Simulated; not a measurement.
# Band gap of In2Se3 (layers cut from the bulk crystal) from density functionals to GW

Wanted: a ladder of band gaps for In2Se3 (layers cut from the bulk crystal), cheapest first.

Program: an electronic-structure code. Level of theory: density functionals, hybrids and G0W0, plane waves, PAW. Results are calculated unless marked as measured.

### 1. The structure

The cell holds 5 atoms: 3 Se and 2 In. Its edges and angles: a = 3.964 Å, b = 3.965 Å, c = 36.100 Å, α = 90.0°, β = 90.0°, γ = 120.0°. It derives from In2Se3. Vacuum lies along c.

The structure was relaxed with PBE-D3(BJ). At the settings of the band run the largest force is still 0.10 eV/Å. The runs that relaxed it are not among those shown. The default PAW set here is soft_2. Its files were made with PBE. The Coulomb interaction is cut off across the vacuum.

### 2. PBE on the 6×6×1 mesh

Levels along a band path, at the cheap level, show where the edges lie and whether the meshes to come will hold them.

This step: DFT, PBE, plane waves, PAW.

The input, input.yaml:

```yaml
crystal:
  lattice:
    - [3.964323945, 0.0008273117, 0.0]
    - [-1.9830464137, 3.4329536581, 0.0]
    - [0.0, 0.0, 36.1]
  atoms:
    - { symbol: Se, position: [0.3359206535, 0.6692659313, 0.4108861016] }
    - { symbol: In, position: [0.669242487, 0.335924984, 0.4484169093] }
    - { symbol: Se, position: [0.002670878, 0.002662688, 0.5] }
    - { symbol: In, position: [0.336099269, 0.669400392, 0.5515830907] }
    - { symbol: Se, position: [0.6694211025, 0.3360594447, 0.5891138984] }
  periodic: [true, true, false]
kpoints:
  mp_grid: { grid: [6, 6, 1] }
  band_path:
    path:
      - [0, 0, 0]
      - [0.5, 0, 0]
      - [0.3333333333333, 0.3333333333333, 0]
      - [0, 0, 0]
    npoints: 10
hamiltonian:
  xc: pbe
scf:
  occupations: { method: fermi_dirac, width: 0.02 }
  n_extra_bands: 5
output:
  eigenvalues: true
  forces: true
  stress: true
  write_density: true
  write_potential: true
  elf: true
  volumetric_format: npy
```

Launch:

```console
$ dft run input.yaml --threads 3 --pin off --max-ram 92160MiB --backend cuda --events-out ev --progress --plain --runs-dir out --devices 1 --max-vram 13GiB  # rebuilt from the run's record
```

Numbers of over 12 decimals in the logs are rounded to 6 here.

The log of the run:

```text
scf.n_extra_bands = 5 over 37 filled bands (N_el = 74.0): the run solves 42 bands
GPUs: using 1 of 1 available (devices: 1).
Engine: dft, x86_64-unknown-linux-gnu
Pseudopotentials: kind: paw
Pseudopotential: Se, paw, valence charge 16, recommended cutoff 420 eV (normal), Se.paw
Pseudopotential: In, paw, valence charge 13, recommended cutoff 420 eV (normal), In.paw
Functional definition: PBE
  parameter kappa = 0.804
  parameter beta = 0.066725
  exchange = pbe_x(kappa = kappa, mu = beta*pi^2/3)
  correlation = pbe_c(beta = beta)
device memory: the entry about to start is reckoned to put 6.2 GiB on a device that reports 31.6 GiB free (of which the cap on the GPU budget leaves the run 13.0 GiB)
GPU FFT provider: cuFFT
GPU libraries: cuBLAS 13.8.2, cuFFT 12.4.0, cuSOLVER 12.3.4
Crystal: 5 atoms, lattice volume = 491.356 Å³
Basis set: ecut = 420 eV, 9721 PW (Γ), exchange–correlation on 54×54×486 points (8 copies of the dense FFT grid, shifted against one another)
Bands: 42, of which v1, the nominal top of the filled ones, is band 37 counted from 1 (36 counted from 0)
Symmetry: 2 space group operations
Space group: P-1 (ITA 2), of the structure as read, at distance tolerance 7.9e-5 Å
k-points: 20 of 36
Non-local potential: Se, projectors of the file, l = 0: 2, l = 1: 2, l = 2: 3, l = 3: 1
Non-local potential: In, projectors of the file, l = 0: 2, l = 1: 2, l = 2: 2, l = 3: 2
PAW form: soft (Blöchl's): semilocal exchange-correlation on the pseudo side does not see the compensation charge
PAW one-centre angular grid: Se, 590 points (default); XC on 64 Gauss nodes
PAW one-centre angular grid: In, 590 points (default); XC on 64 Gauss nodes
Initial density: superposition of atomic densities (neutral atoms: chi_scale 0, normalization atom), corrected by the library's trained network
Initial wavefunctions: pseudopotential atomic-orbital guess
GPU buffer pool allocated for 177147 grid points (all kernels)
GPU transforms: local potential and band sums: pruned to the plane-wave sphere, on 27×27×243
Functional: x = pbe(κ = 0.804, μ = 0.219515), c = pbe(β = 0.066725)
SCF iter   1: F=—  HF=-27605.297820 eV  |F-HF|=—  |Δ(HF+E_count)|=         —  Δρ=6.59e-4  dr2=2.88e-3  ethr=1.77e-3  ⟨swp⟩=15.7  Hψ=4760  notcnv=0
preconditioner: auto → Resta (q_TF=auto, 1.990 Å⁻¹)  ε∞=1.7  [insulator: Δε(μ)=0.466 eV  Ē_g=12.917 eV  σ=0.020 eV  W_gap=1.00  n_scr=76 (ndim 8)  ℏωp=11.1 eV  f_vac=0.727  D(μ)=0.00/eV (n_scr^D=0)  ε∞_Penn≈1.7  vacuum switching on, ρ_ref=1.2e-2 e/Å³]
SCF iter   2: F=—  HF=-27605.295996 eV  |F-HF|=—  |Δ(HF+E_count)|=   1.82e-3  Δρ=3.38e-4  dr2=6.52e-4  ethr=3.89e-6  ⟨swp⟩=4.0  Hψ=2501  notcnv=0  defer=17
SCF iter   3: F=—  HF=-27605.296499 eV  |F-HF|=—  |Δ(HF+E_count)|=   5.02e-4  Δρ=1.57e-4  dr2=7.79e-4  ethr=8.81e-7  ⟨swp⟩=3.6  Hψ=1911  notcnv=0  defer=17
SCF iter   4: F=—  HF=-27605.296483 eV  |F-HF|=—  |Δ(HF+E_count)|=   1.56e-5  Δρ=6.77e-5  dr2=3.22e-5  ethr=8.81e-7  ⟨swp⟩=2.1  Hψ=1038  notcnv=0  defer=17
SCF iter   5: F=—  HF=-27605.296766 eV  |F-HF|=—  |Δ(HF+E_count)|=   2.83e-4  Δρ=2.77e-5  dr2=3.48e-6  ethr=4.35e-8  ⟨swp⟩=2.9  Hψ=1698  notcnv=0  defer=17
SCF iter   6: F=—  HF=-27605.296771 eV  |F-HF|=—  |Δ(HF+E_count)|=   5.22e-6  Δρ=8.18e-6  dr2=4.14e-7  ethr=4.71e-9  ⟨swp⟩=3.1  Hψ=1422  notcnv=0  defer=17
SCF iter   7: F=-27605.296772 eV  HF=-27605.296772 eV  |F-HF|=6.76e-8  |Δ(HF+E_count)|=   4.95e-7  Δρ=2.01e-6  dr2=4.86e-8  ethr=1.35e-10  ⟨swp⟩=21.9  Hψ=8092  notcnv=0
SCF 1 converged in 7 iterations: F = -27605.296772 eV  dr2 = 4.86e-8
  Residual-converged pass: ⟨swp⟩=1.2  Hψ=925  notcnv=0  max |occ|·‖R‖ = 7.0e-9 eV (tolerance 1.0e-8 eV)  dr2=4.86e-8  dr2_onsite=6.05e-9  max |Δocc| = 1.9e-14
[...]
device memory: the entry about to start is reckoned to put 4.1 GiB on a device that reports 31.7 GiB free (of which the cap on the GPU budget leaves the run 13.0 GiB)
NSCF: frozen V_eff on 31 k-points
WARN: The input density's exchange-correlation potential varies sharply where the density is thin. Do not read a vacuum level from v_tot or v_xc, or from such a field of the output density. On a cell that repeats whose density bears no net charge and no dipole along the vacuum's axis use v_es (v_loc + v_h of the components); under efield.dipole_correction with no amplitude use v_es + v_field, which holds any external [...]
SCF converged after 7 iterations
Free energy (F): -27605.296772 eV
Harris-Foulkes:  -27605.296772 eV  (|F-HF|=6.76e-8)
Internal energy: -27605.296771 eV  (E = F + TS)
E sigma→0 (E₀):  -27605.296771 eV
Entropy (-TS):   -0.000001 eV (-0.000 meV/atom)
Fermi energy:    -5.915875 eV
--- Per-component energies (eV) ---
  E_band       = -2237.993359
  E_kinetic    = 842.083533
  E_local      = -236209.824212  (includes V_loc(G=0)·N_el)
  E_nonlocal   = -1050.808282
  E_hartree    = 117313.715361
  E_xc         = -741.772796
  E_vxc        = -491.448277  (∫ρ·V_xc dr)
  E_paw        = -14047.454100  (= ΣΔE_a)
  E_vpaw       = 44.614795  (= ΣTr[D̂ρ^β])
  E_aug_tail   = -0.001743  (compensation charges beyond the density's cutoff)
  E_ewald      = 106288.765468
  E_smearing   = -0.000001  (= −TS)
  E_closure    = 0.000000  (closes the sum)
  Σ components = -27605.296772   (vs F -27605.296772, Δ=0.00e0)
--- Forces (eV/Å), atoms counted from 1 ---
  atom   1  Se     0.00008014     0.00009752    -0.10146165
  atom   2  In     0.00012395     0.00011741    -0.06623010
  atom   3  Se     0.00000000     0.00000000     0.00000000
  atom   4  In    -0.00012395    -0.00011741     0.06623010
  atom   5  Se    -0.00008014    -0.00009752     0.10146165
  max |Σ_I F_I| component: 1.39e-17 eV/Å
--- 2D stress c σ (N/m, compression-positive) ---
        1.716028       0.001173       0.000000
        0.001173       1.713773       0.000000
        0.000000       0.000000       0.000000
  P = ½ c Tr σ = 1.7149 N/m
--- Band table (eV; the first three rows and the last of 20) ---
  k-point 0: bands = [... 33 lower, -6.2916, -6.2912, -6.1995, -6.1990, -4.6429, -3.3210, -2.8537, -0.9569, ... 1 higher]
  k-point 1: bands = [... 33 lower, -7.0991, -6.6509, -6.5839, -6.1571, -3.6659, -3.3726, -1.8353, -0.9402, ... 1 higher]
  k-point 2: bands = [... 33 lower, -7.5168, -7.1036, -6.5182, -6.2920, -5.0494, -3.1066, -2.0785, -0.4149, ... 1 higher]
  k-point 19: bands = [... 33 lower, -7.9546, -7.3301, -6.4664, -6.3778, -5.6892, -3.3602, -2.2096, -0.6078, ... 1 higher]
```

It took 14 s on 1 × NVIDIA H100 80GB HBM3 (shared by 6 runs) with 3 threads of AMD EPYC 7R13 (Zen 3), shared host; peak memory 1.2 GiB; 25 s of CPU time.

Reading the cycles: dr2 is the Hartree energy of the density residual (eV), the measure of convergence; HF is the Harris–Foulkes estimate of the energy, which meets the free energy F at convergence.

This step gave:

```
filled bands                    : 37
gap                             : 0.4634 eV
valence top at                  : k = (0.150, 0.000, 0.000)
conduction bottom at            : M
least direct gap                : 0.6886 eV
cell height                     : 36.1 Å
thickness between outer atoms   : 6.434 Å
ionisation potential (top face) : 6.153 eV
electron affinity (top face)    : 5.689 eV
```

The gap is indirect, with the least direct gap 0.23 eV higher.

### 3. PBE+SOC on the 6×6×1 mesh

Spin-orbit coupling can split or shift the edges; a non-collinear run measures by how much.

This step: DFT, PBE with spin-orbit coupling, plane waves, PAW.

input.yaml: that of step 2 with these lines changed.

```diff
@@ -25,3 +25,6 @@
   occupations: { method: fermi_dirac, width: 0.02 }
-  n_extra_bands: 5
+  n_extra_bands: 10
+magnetization:
+  noncollinear: true
+  spin_orbit: true
 output:
@@ -30,5 +33 @@
   stress: true
-  write_density: true
-  write_potential: true
-  elf: true
-  volumetric_format: npy
```

The log of the run:

```text
[...]
GPUs: using 1 of 1 available (devices: 1).
[...]
non-collinear run that drives no moment, with spin-orbit: no starting moment large enough to seed its density (crystal.atoms[].spin), no starting occupations that ask for one, no magnetisation constraint and no magnetic field, so the semilocal B_xc is pinned to zero
[...]
GPU FFT provider: cuFFT
GPU libraries: cuBLAS 13.8.2, cuFFT 12.4.0, cuSOLVER 12.3.4
Crystal: 5 atoms, lattice volume = 491.356 Å³
Basis set: ecut = 420 eV, 9721 PW (Γ), exchange–correlation on 54×54×486 points (8 copies of the dense FFT grid, shifted against one another)
Bands: 84, of which v1, the nominal top of the filled ones, is band 74 counted from 1 (73 counted from 0)
Symmetry: 2 space group operations + 2 with time reversal
[...]
k-points: 20 of 36
[...]
atom   1  Se     0.00008082     0.00009853    -0.10284902
  atom   2  In     0.00012344     0.00011642    -0.06430729
  atom   3  Se     0.00000000     0.00000000     0.00000000
  atom   4  In    -0.00012344    -0.00011642     0.06430729
  atom   5  Se    -0.00008082    -0.00009853     0.10284902
  max |Σ_I F_I| component: 1.36e-20 eV/Å
--- 2D stress c σ (N/m, compression-positive) ---
        1.710480       0.001172       0.000000
        0.001172       1.708225       0.000000
        0.000000       0.000000       0.000000
  P = ½ c Tr σ = 1.7094 N/m
--- Band table (eV; the first three rows and the last of 20) ---
  k-point 0: bands = [... 70 lower, -6.1447, -6.1447, -6.0622, -6.0622, -4.6266, -4.6266, -3.3142, -3.3142, ... 6 higher]
  k-point 1: bands = [... 70 lower, -6.5046, -6.5046, -6.1406, -6.1406, -3.6575, -3.6575, -3.3678, -3.3678, ... 6 higher]
  k-point 2: bands = [... 70 lower, -6.5540, -6.5540, -6.2446, -6.2446, -5.0436, -5.0436, -3.0977, -3.0977, ... 6 higher]
  k-point 19: bands = [... 70 lower, -6.5530, -6.5530, -6.2899, -6.2899, -5.6803, -5.6803, -3.3502, -3.3502, ... 6 higher]
[key lines of the parts left out:]
SCF converged after 9 iterations
Magnetization: |M| = 0.0000 μB,  M = (+0.0000, +0.0000, +0.0000) μB
Free energy (F): -27609.633257 eV
Fermi energy:    -5.880986 eV
```

The job ended after 19 s (1 × NVIDIA H100 80GB HBM3 (shared by 6 runs) with 3 threads; peak memory 2 GiB).

Numbers from this step:

```
filled bands                    : 74
gap                             : 0.3816 eV
valence top at                  : Γ
conduction bottom at            : M
least direct gap                : 0.6094 eV
cell height                     : 36.1 Å
thickness between outer atoms   : 6.434 Å
ionisation potential (top face) : 6.062 eV
electron affinity (top face)    : 5.681 eV
```

The gap stands −0.08 eV against PBE, and the valence top moves to Γ.

### 4. r2SCAN on the 6×6×1 mesh

r2SCAN sits between gradient functionals and hybrids in what it does to gaps, at little more than semilocal cost.

This step: DFT, r2SCAN, plane waves, PAW.

input.yaml: that of step 3 with these lines changed.

```diff
@@ -16,15 +16,12 @@
     path:
-      - [0, 0, 0]
-      - [0.5, 0, 0]
-      - [0.3333333333333, 0.3333333333333, 0]
-      - [0, 0, 0]
-    npoints: 10
+      - [0.0, 0.0, 0.0]
+      - [0.5, 0.0, 0.0]
+      - [0.3333333333, 0.3333333333, 0.0]
+      - [0.15, 0.0, 0.0]
+    npoints: 1
 hamiltonian:
-  xc: pbe
+  xc: r2scan
 scf:
-  occupations: { method: fermi_dirac, width: 0.02 }
-  n_extra_bands: 10
-magnetization:
-  noncollinear: true
-  spin_orbit: true
+  occupations: { method: fixed }
+  n_extra_bands: 5
 output:
@@ -33 +30,5 @@
   stress: true
+  write_density: true
+  write_potential: true
+  elf: true
+  volumetric_format: npy
```

The log of the run:

```text
[...]
GPUs: using 1 of 1 available (devices: 1).
[...]
GPU FFT provider: cuFFT
GPU libraries: cuBLAS 13.8.2, cuFFT 12.4.0, cuSOLVER 12.3.4
Crystal: 5 atoms, lattice volume = 491.356 Å³
Basis set: ecut = 500 eV, 12485 PW (Γ), exchange–correlation on 120×120×1080 points (64 copies of the dense FFT grid, shifted against one another)
[...]
k-point 1: bands = [... 33 lower, -7.4767, -7.0225, -6.9391, -6.5378, -3.6379, -3.3208, -1.6222 (-1.6222°), -0.7282, ... 1 higher]
  k-point 2: bands = [... 33 lower, -7.8867, -7.4683, -6.8962, -6.6804, -5.1035, -3.0553, -1.8782, -0.2549, ... 1 higher]
  k-point 19: bands = [... 33 lower, -8.2850, -7.6999, -6.8448, -6.7695, -5.7765, -3.3119, -2.0328, -0.4969, ... 1 higher]
  ° read free of the cell's end (the report's vacuum.weakly_bound_levels)
[key lines of the parts left out:]
SCF converged after 7 iterations
Free energy (F): -27661.229112 eV
Fermi energy:    -6.537814 eV
P = ½ c Tr σ = -0.1619 N/m
```

Wall time 16 s (1 × NVIDIA H100 80GB HBM3 (shared by 6 runs) with 3 threads); peak memory 1.8 GiB.

This step gave:

```
gap                             : 0.7557 eV
valence top at                  : k = (0.150, 0.000, 0.000)
conduction bottom at            : M
least direct gap                : 0.9929 eV
ionisation potential (top face) : 6.533 eV
electron affinity (top face)    : 5.777 eV
```

The gap stands +0.29 eV against PBE.

### 5. HSE06 on the 6×6×1 mesh

HSE06 mixes in a quarter of exact exchange at short range. Exchange couples all pairs of k points, which makes a full band path dear, so levels are read on the mesh and at chosen points.

This step: DFT, HSE06, plane waves, PAW.

input.yaml: that of step 4 with these lines changed.

```diff
@@ -22,3 +22,3 @@
 hamiltonian:
-  xc: r2scan
+  xc: hse06
 scf:
@@ -26,9 +26,4 @@
   n_extra_bands: 5
+  convergence: { dr2_threshold: 1.0e-10 }
 output:
   eigenvalues: true
-  forces: true
-  stress: true
-  write_density: true
-  write_potential: true
-  elf: true
-  volumetric_format: npy
```

The log of the run:

```text
[...]
GPUs: using 1 of 1 available (devices: 1).
[...]
davidson cushion auto → on  (no smearing: the cushion is to keep the highest requested band from converging to the state above it; pin scf.eigensolver.cushion to override)
[...]
GPU FFT provider: cuFFT
GPU libraries: cuBLAS 13.8.2, cuFFT 12.4.0, cuSOLVER 12.3.4
Crystal: 5 atoms, lattice volume = 491.356 Å³
Basis set: ecut = 420 eV, 9721 PW (Γ)
[...]
k-point 0: bands = [... 33 lower, -6.9119, -6.9115, -6.8178, -6.8172, -4.4936, -3.0111, -2.6482, -0.6612, ... 1 higher]
  k-point 1: bands = [... 33 lower, -7.7827, -7.3054, -7.2303, -6.7701, -3.4661, -3.1190, -1.5433, -0.6372, ... 1 higher]
  k-point 2: bands = [... 33 lower, -8.2561, -7.7997, -7.1744, -6.9207, -4.9920, -2.7991, -1.8291, -0.2160, ... 1 higher]
  k-point 19: bands = [... 33 lower, -8.6884, -8.0487, -7.1244, -7.0175, -5.7074, -3.0769, -1.9748, -0.4536, ... 1 higher]
  the weakly bound empty levels are not read free of the cell's end (exact_exchange)
[key lines of the parts left out:]
Free energy (F): -27617.839262 eV
Fermi energy:    -6.770150 eV
```

Wall time 88 s (1 × NVIDIA H100 80GB HBM3 (shared by 6 runs) with 3 threads); peak memory 2.6 GiB.

Numbers from this step:

```yaml
gap: 1.058 eV
valence_top_at: k = (0.150, 0.000, 0.000)
conduction_bottom_at: M
least_direct_gap: 1.310 eV
ionisation_potential_top_face: 6.766 eV
electron_affinity_top_face: 5.708 eV
```

The gap stands +0.59 eV against PBE.

### 6. G0W0@PBE, 6×6×1 mesh, 798 empty bands, screening to 80 eV

G0W0 replaces the xc potential by the self-energy, built once from these orbitals. Only a window of levels is corrected, while the sums run over the empty bands that the input names.

This step: G0W0 on PBE, plane waves, PAW.

input.yaml: that of step 5 with these lines changed.

```diff
@@ -14,16 +14,12 @@
   mp_grid: { grid: [6, 6, 1] }
-  band_path:
-    path:
-      - [0.0, 0.0, 0.0]
-      - [0.5, 0.0, 0.0]
-      - [0.3333333333, 0.3333333333, 0.0]
-      - [0.15, 0.0, 0.0]
-    npoints: 1
 hamiltonian:
-  xc: hse06
+  xc: pbe
 scf:
   occupations: { method: fixed }
-  n_extra_bands: 5
   convergence: { dr2_threshold: 1.0e-10 }
-output:
-  eigenvalues: true
+gw:
+  n_empty_bands: 798
+  ecut_chi: 80.0
+  qp_bands: [v2, c2]
+  qp_kpoints: band_edges
+  screening: { model: contour_deformation }
```

The log of the run:

```text
GPUs: using 1 of 1 available (devices: 1).
[...]
GPU FFT provider: cuFFT
GPU libraries: cuBLAS 13.8.2, cuFFT 12.4.0, cuSOLVER 12.3.4
Crystal: 5 atoms, lattice volume = 491.356 Å³
Basis set: ecut = 420 eV, 9721 PW (Γ)
Bands: 45, of which v1, the nominal top of the filled ones, is band 37 counted from 1 (36 counted from 0)
[... 1 set-up line as in the run before ...]
[...]
k-points: 20 of 36
[...]
1    39     -3.3724   -10.3144    -3.6278   -14.2886  0.7053    -3.0107    -3.0261  root
[...]
19    36     -6.4663   -17.3700     1.9996   -14.9348  0.6724    -6.9398    -6.9019  root
    19    37     -6.3777   -17.7532     1.8370   -15.4983  0.6824    -6.8262    -6.7956  root
    19    38     -5.6890   -10.5577    -2.5302   -13.2553  0.7112    -5.5190    -5.5216  root
    19    39     -3.3601    -9.7522    -3.7867   -13.8884  0.7034    -2.9926    -3.0106  root
[key lines of the parts left out:]
SCF converged after 10 iterations
Free energy (F): -27605.296869 eV
Fermi energy:    -6.157001 eV
```

It took 4.3 min on 1 × NVIDIA H100 80GB HBM3 (shared by 6 runs) with 3 threads; peak memory 6.3 GiB.

This step gave:

| Item | Value |
| --- | --- |
| bands summed | 835 |
| plane waves in the screening matrix | 767 |
| G0W0 gap on the mesh | 1.038 eV |
| k of the valence top | 0, 0.1667, 0 |
| k of the conduction bottom | -0.5, 0, 0 |
| starting gap on the mesh | 0.4677 eV |
| least direct G0W0 gap on the computed points | 1.274 eV |

The gap on the mesh goes from 0.47 eV to 1.04 eV, a correction of +0.57 eV. Between the two edge states, bare exchange in place of the xc potential would open the gap by 4.86 eV, and correlation takes back 4.29 eV.

### 7. Gap and cost by level

Times are wall times on 1 × NVIDIA H100 80GB HBM3 (shared by 6 runs) with 3 threads of AMD EPYC 7R13 (Zen 3), shared host, good to a factor of about two. G0W0 rows are gaps on the mesh, lowered by the amount that the mesh misses the start's edges, a rough step that assumes the same correction there, and left as they are where G0W0 moved an edge. Each GW time includes its own self-consistent start, and the row with a band path holds that path's cost.

```tsv
level	mesh	empty bands, cutoff	gap (eV)	least direct gap (eV)	time
PBE	6×6×1	-	0.46	0.69	14 s
PBE+SOC	6×6×1	-	0.38	0.61	19 s
r2SCAN	6×6×1	-	0.76	0.99	16 s
HSE06	6×6×1	-	1.06	1.31	88 s
G0W0@PBE	6×6×1	798, 80 eV	1.03	-	4.3 min
```

### 8. What came out

```json
{
 "PBE": "0.46 eV",
 "PBE+SOC": "0.38 eV",
 "r2SCAN": "0.76 eV",
 "HSE06": "1.06 eV",
 "G0W0@PBE": "1.03 eV (835 bands)",
 "how G0W0 is read": "gap on the mesh, lowered by the amount that the mesh misses the start's edges, a rough step that assumes the same correction there",
 "known limits": "not at the basis limit; coarse mesh for a sheet; no spin-orbit coupling"
}
```

The lowest rung within 0.25 eV of G0W0@PBE is HSE06 (1.06 eV). Of the functionals, HSE06 lies nearest G0W0@PBE (+0.02 eV), at 0.34 times its time. Spin-orbit coupling changes the PBE gap by −0.08 eV; only rows marked SOC hold it. Bands and cutoff are finite, so the gap is not at the basis limit. The miss can reach some tenths of an eV and take either sign; the mesh is an error of its own. The mesh in the plane is coarse for a sheet; gap and any exciton binding can still move on denser ones.

[Paths, hosts, dates, memory and timing lines, banners, echoed tables and standing remarks are left out of the program output.]

[Logs are printed without paths, hosts, clocks, repeated set-up lines and the standing remarks that a program may print on its own settings, such as how far it seeks lower states.]

[Runs of the session that timed out or met a known fault of the program may be left out.]

[Cells called generated may have been cut or substituted from an entry of the Crystallography Open Database or the Materials Project.]

[Hosts, paths, dates, database ids (printed as entryN), source tags and the programs' standing remarks are cut or masked in the printed files.]
